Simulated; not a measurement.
## Collinear magnetic orders of BaMn2Sb2

Aim: find out whether BaMn2Sb2 carries moments, and which collinear order costs least.

Method: PBEsol; plane-wave spin-polarised DFT, collinear, PAW, self-consistent single point; PAW set soft_1.

Report form: the programs' logs are mostly left out.

In doubt: couplings from runs with rigid moments are approximate, which bears on exchange couplings and what follows from them.

### Step 1. Set-up

The structure is tetragonal, space group I4/mmm (No. 139). Conventional cell: a = 4.530 Å, b = 4.530 Å, c = 12.944 Å, α = 90.00°, β = 90.00°, γ = 90.00°. Ba has 8 Sb at 3.66 Å and 8 Mn at 3.95 Å nearest. Nearest to Mn lie 4 Sb at 2.70 Å and 4 Mn at 3.20 Å and 4 Ba at 3.95 Å. Nearest to Sb lie 4 Mn at 2.70 Å and 1 Sb at 3.53 Å and 4 Ba at 3.66 Å. Farther neighbours are not listed.

### Step 2. Start 1: ferro ++

The first start has every moment pointing the same way.

File input.yaml:

```yaml
crystal:
  lattice:
    - [-2.265153, 2.265153, 6.471912]
    - [2.265153, -2.265153, 6.471912]
    - [2.265153, 2.265153, -6.471912]
  atoms:
    - { symbol: Ba, position: [0.0, 0.0, 0.0] }
    - { symbol: Mn, position: [0.75, 0.25, 0.5], spin: 3.5 }
    - { symbol: Mn, position: [0.25, 0.75, 0.5], spin: 3.5 }
    - { symbol: Sb, position: [0.636233, 0.636233, 0.0] }
    - { symbol: Sb, position: [0.363767, 0.363767, 0.0] }
magnetization:
  spin_polarized: true
kpoints:
  mp_grid: { grid: [12, 12, 12] }
hamiltonian:
  xc: pbesol
  pseudopotentials: { kind: paw, paw: { folder: soft_1 }, xc_functional: pbe }
scf:
  occupations: { method: fermi_dirac, width: 0.1 }
  lower_state_search: "off"
checkpoint:
  write: ground.run
  compress: false
  write_wavefunctions: false
  write_every: 100000
```

On the command line:

```console
$ dft run input.yaml --threads 4 --pin off --max-ram 8192MiB --backend cpu --events-out ev --progress --plain --runs-dir out
```

It took 40 s on 4 threads of Arm Neoverse V1, shared host; peak memory 1.4 GiB; 2.5 min of CPU time.

Site moment by atom:

| atom | site moment (μB) |
| --- | --- |
| Ba1 | 0.04 |
| Mn2 | 3.57 |
| Mn3 | 3.57 |
| Sb4 | -0.05 |
| Sb5 | -0.05 |

The run ends ferromagnetic, with moments up to 3.57 μB.

### Step 3. Run 2 (antiferro +−)

Opposed moments come next; the k mesh has the same density, so that energies compare.

input.yaml, as its differences from that of step 2:

```diff
@@ -8,3 +8,3 @@
     - { symbol: Mn, position: [0.75, 0.25, 0.5], spin: 3.5 }
-    - { symbol: Mn, position: [0.25, 0.75, 0.5], spin: 3.5 }
+    - { symbol: Mn, position: [0.25, 0.75, 0.5], spin: -3.5 }
     - { symbol: Sb, position: [0.636233, 0.636233, 0.0] }
```

Wall time 72 s (4 threads); peak memory 1.5 GiB; 4.8 min of CPU time.

Site moment by atom:

| atom | site moment (μB) |
| --- | --- |
| Ba1 | 0.00 |
| Mn2 | 3.64 |
| Mn3 | -3.64 |
| Sb4 | 0.00 |
| Sb5 | 0.00 |

The run ends antiferromagnetic, with moments up to 3.64 μB, 83.0 meV an atom below the first run in free energy.

### Step 4. Start 3: antiferro q=(1/2,1/2,1/2) +−+−

Wavevectors q are in fractions of the reciprocal vectors of the first cell as typed.

This order needs a doubled cell of 10 atoms.

input.yaml, the sections that differ from step 3:

```yaml
crystal:
  lattice:
    - [-4.530306, 4.530306, 12.943824]
    - [0.0, 0.0, 12.943824]
    - [0.0, 4.530306, 0.0]
  atoms:
    - { symbol: Ba, position: [0.0, 0.0, 0.0] }
    - { symbol: Ba, position: [0.5, 0.0, 0.0] }
    - { symbol: Mn, position: [0.0, 0.25, 0.5], spin: 3.5 }
    - { symbol: Mn, position: [0.5, 0.25, 0.5], spin: -3.5 }
    - { symbol: Mn, position: [0.5, 0.75, 0.5], spin: 3.5 }
    - { symbol: Mn, position: [0.0, 0.75, 0.5], spin: -3.5 }
    - { symbol: Sb, position: [0.0, 0.636233, 0.0] }
    - { symbol: Sb, position: [0.5, 0.636233, 0.0] }
    - { symbol: Sb, position: [0.0, 0.363767, 0.0] }
    - { symbol: Sb, position: [0.5, 0.363767, 0.0] }
kpoints:
  mp_grid: { grid: [6, 12, 12] }
# magnetization, hamiltonian, scf, checkpoint: as in step 3
```

The job ended after 56 s (4 threads; peak memory 2.8 GiB).

Site moment by atom:

| atom | site moment (μB) |
| --- | --- |
| Ba1 | 0.00 |
| Ba2 | 0.00 |
| Mn3 | 3.57 |
| Mn4 | -3.57 |
| Mn5 | 3.57 |
| Mn6 | -3.57 |
| Sb7 | 0.05 |
| Sb8 | -0.05 |
| Sb9 | -0.05 |
| Sb10 | 0.05 |

The run ends antiferromagnetic, with moments up to 3.57 μB, 9.15 meV an atom above the first run in free energy.

### Step 5. Order 4, typed as antiferro q=(1/2,1/2,1/2) +−−+

A self-consistent run from these starting moments shows which magnetic state they lead to.

The cell is doubled to 10 atoms to hold this order.

input.yaml, as its differences from that of step 4:

```diff
@@ -10,4 +10,4 @@
     - { symbol: Mn, position: [0.5, 0.25, 0.5], spin: -3.5 }
-    - { symbol: Mn, position: [0.5, 0.75, 0.5], spin: 3.5 }
-    - { symbol: Mn, position: [0.0, 0.75, 0.5], spin: -3.5 }
+    - { symbol: Mn, position: [0.5, 0.75, 0.5], spin: -3.5 }
+    - { symbol: Mn, position: [0.0, 0.75, 0.5], spin: 3.5 }
     - { symbol: Sb, position: [0.0, 0.636233, 0.0] }
```

It took 59 s on 4 threads; peak memory 2.8 GiB; 3.8 min of CPU time.

The run ends antiferromagnetic, with moments up to 3.62 μB, 75.4 meV an atom below the first run in free energy.

### Step 6. Order 5, typed as antiferro q=(0,0,1/2) +−+−

The density is converged from the given moments; the state reached depends on that start.

The cell is doubled to 10 atoms to hold this order.

This run holds the same structure in another cell (a 14.443 → 7.221 Å, b 12.944 → 7.221 Å, c 4.530 → 14.443 Å, α 90.0 → 143.4°, β 71.7 → 143.4°, γ 26.3 → 52.7°).

input.yaml, the sections that differ from step 5:

```yaml
crystal:
  lattice:
    - [-2.265153, 2.265153, 6.471912]
    - [2.265153, -2.265153, 6.471912]
    - [4.530306, 4.530306, -12.943824]
  atoms:
    - { symbol: Ba, position: [0.0, 0.0, 0.0] }
    - { symbol: Ba, position: [0.0, 0.0, 0.5] }
    - { symbol: Mn, position: [0.75, 0.25, 0.25], spin: 3.5 }
    - { symbol: Mn, position: [0.75, 0.25, 0.75], spin: -3.5 }
    - { symbol: Mn, position: [0.25, 0.75, 0.25], spin: 3.5 }
    - { symbol: Mn, position: [0.25, 0.75, 0.75], spin: -3.5 }
    - { symbol: Sb, position: [0.636233, 0.636233, 0.0] }
    - { symbol: Sb, position: [0.636233, 0.636233, 0.5] }
    - { symbol: Sb, position: [0.363767, 0.363767, 0.0] }
    - { symbol: Sb, position: [0.363767, 0.363767, 0.5] }
kpoints:
  mp_grid: { grid: [12, 12, 6] }
# magnetization, hamiltonian, scf, checkpoint: as in step 5
```

The job ended after 83 s (4 threads; peak memory 3.9 GiB).

The run ends antiferromagnetic, with moments up to 3.62 μB, 47.6 meV an atom below the first run in free energy.

### Step 7. Energies of the orders

Lowest of the starts tried; no proof of the ground state. Ranking, by row:

| typed order | final state | order kept | energy over the lowest (meV an atom) | energy (meV a magnetic atom) | largest moment (μB) | net moment (μB a cell) | atoms |
| --- | --- | --- | --- | --- | --- | --- | --- |
| antiferro +- | antiferromagnetic | yes | 0 | 0 | 3.642 | 0 | 5 |
| antiferro q=(1/2,1/2,1/2) +--+ | antiferromagnetic | yes | 7.562 | 18.9 | 3.622 | 0 | 10 |
| antiferro q=(0,0,1/2) +-+- | antiferromagnetic | yes | 35.36 | 88.39 | 3.623 | 0 | 10 |
| ferro ++ | ferromagnetic | yes | 82.98 | 207.5 | 3.568 | 7.576 | 5 |
| antiferro q=(1/2,1/2,1/2) +-+- | antiferromagnetic | yes | 92.13 | 230.3 | 3.573 | 0 | 10 |

### Step 8. Against a Heisenberg model

Couplings from a run on the lowest state (rigid moments), the nearest shells, then any above a tenth of the largest J:

| pair | distance (Å) | mean J (meV) | range within the shell (meV) |
| --- | --- | --- | --- |
| Mn–Mn | 3.20 | -34.4 | 0 |
| Mn–Mn | 4.53 | -9.73 | 0 |
| Mn–Mn | 6.41 | -0.800 | 0 |
| Mn–Mn | 6.47 | 0.497 | 0 |
| Mn–Mn | 7.16 | 0.593 | 0 |
| Mn–Mn | 7.22 | 0.891 | 0 |
| Mn–Mn | 7.90 | -0.798 | 2.2 |
| Mn–Mn | 9.06 | 0.315 | 0 |

With E = −Σ J e·e over ordered pairs, summed pair by pair out to 11.55 Å, the orders cost (meV a magnetic atom):

| typed order | self-consistent | from the couplings |
| --- | --- | --- |
| antiferro +- | 0.0 | 0.0 |
| antiferro q=(1/2,1/2,1/2) +--+ | 18.9 | 23.4 |
| antiferro q=(0,0,1/2) +-+- | 88.4 | 56.4 |
| ferro ++ | 207.5 | 272.6 |
| antiferro q=(1/2,1/2,1/2) +-+- | 230.3 | 283.7 |

### Step 9. What came out

| Item | Value |
| --- | --- |
| lowest state found | antiferromagnetic (typed antiferro +−) |
| largest site moment in that state | 3.64 μB |
| net moment a cell in that state | 0 μB |
| next state | antiferromagnetic, 18.9 meV a magnetic atom higher |

**Reading.** Of the runs that finished, the antiferromagnetic state from the start «antiferro +−» lies lowest, with moments up to 3.64 μB, 19 meV a magnetic atom below the next, another antiferromagnetic state. The moments on Mn change by no more than 3 % between the orders, so they keep their size. The couplings rank the orders as the self-consistent runs do; the largest miss is 65.2 meV, on an order at 207 meV. These are free energies at a smearing of 0.1 eV; extrapolated to zero width the step to the next state is 30.4 meV a magnetic atom.

To bear in mind: Only free energies at a smearing of 0.1 eV are compared; with states at the Fermi level the differences shift at zero width. Only 5 distinct end states were reached, which is no proof of the ground state: further patterns and wavevectors are not in the ranking. The cell is a computed entry of a database, at its computed volume; whether it is the phase that this substance takes at low temperature was not checked, so the results belong to this structure alone. The program's own search for lower states was off in the run that this rests on.

[Logs and program files are shortened in this print: banners, set-up blocks, solver, clock and traceback lines can be left out without a mark of their own.]

[Logs are printed without paths, hosts, clocks, repeated set-up lines and the standing remarks that a program may print on its own settings, such as how far it seeks lower states.]

[Hosts, paths, dates, database ids (printed as entryN), source tags and the programs' standing remarks are cut or masked in the printed files.]

[Where a cell is said to come from a database of computed structures, the database is the Materials Project.]
